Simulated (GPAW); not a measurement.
Two runs on KF (Carobbiite).

```cif
data_structure
_symmetry_space_group_name_H-M 'P 1'
_symmetry_Int_Tables_number 1
_cell_length_a 3.7786
_cell_length_b 3.7786
_cell_length_c 3.7786
_cell_angle_alpha 60.000
_cell_angle_beta 60.000
_cell_angle_gamma 60.000
_cell_volume 38.15
loop_
_atom_site_label
_atom_site_type_symbol
_atom_site_fract_x
_atom_site_fract_y
_atom_site_fract_z
_atom_site_occupancy
K1 K 0.00000 0.00000 0.00000 1
F2 F 0.50000 0.50000 0.50000 1
```

The cell and positions come from the Crystallography Open Database and are kept as given unless a step says otherwise.

The first (GPAW, G0W0 on PBE, PAW, 6×6×6 mesh, 200 bands, screening to 175 eV, Godby-Needs plasmon pole) moved the gap on the mesh from 6.18 eV to 9.61 eV.

Question: What gap does the second give (GPAW, G0W0 with rALDA vertex on PBE, PAW, 6×6×6 mesh, 93 bands, screening to 105 eV, Godby-Needs plasmon pole)?

9.67 eV, that is +0.05 eV from the first. 

These stock PAW sets were not made for GW.

In the G0W0 with rALDA vertex run levels were corrected at 1 k point alone, so a gap called «on the mesh» is the least over those, and an edge elsewhere would be missed.

Measured cost of this study's runs, whether or not they are used above (GPAW, PBE, KF, 2 atoms, k-mesh 6×6×6, cutoff 600 eV), all on 4 MPI ranks of Intel Xeon Platinum 8559C (Emerald Rapids), shared host:

| run | bands | screening cutoff | frequencies | wall time |
| --- | --- | --- | --- | --- |
| states at fixed density | 210 | – | – | 10 s |
| GW | 200 | 175 eV | plasmon pole | 10 min |
| GW | 93 | 105 eV | plasmon pole | 2.2 min |

Each time is that of one step. Some steps read the files of earlier runs, which need not all be listed here.

[Paths, hosts, dates, memory and timing lines, banners, echoed tables and standing remarks are left out of the program output.]

[Logs are printed without paths, hosts, clocks, repeated set-up lines and the standing remarks that a program may print on its own settings, such as how far it seeks lower states.]

[Runs of the session that timed out or met a known fault of the program may be left out.]

[Hosts, paths, dates, database ids (printed as entryN), source tags and the programs' standing remarks are cut or masked in the printed files.]
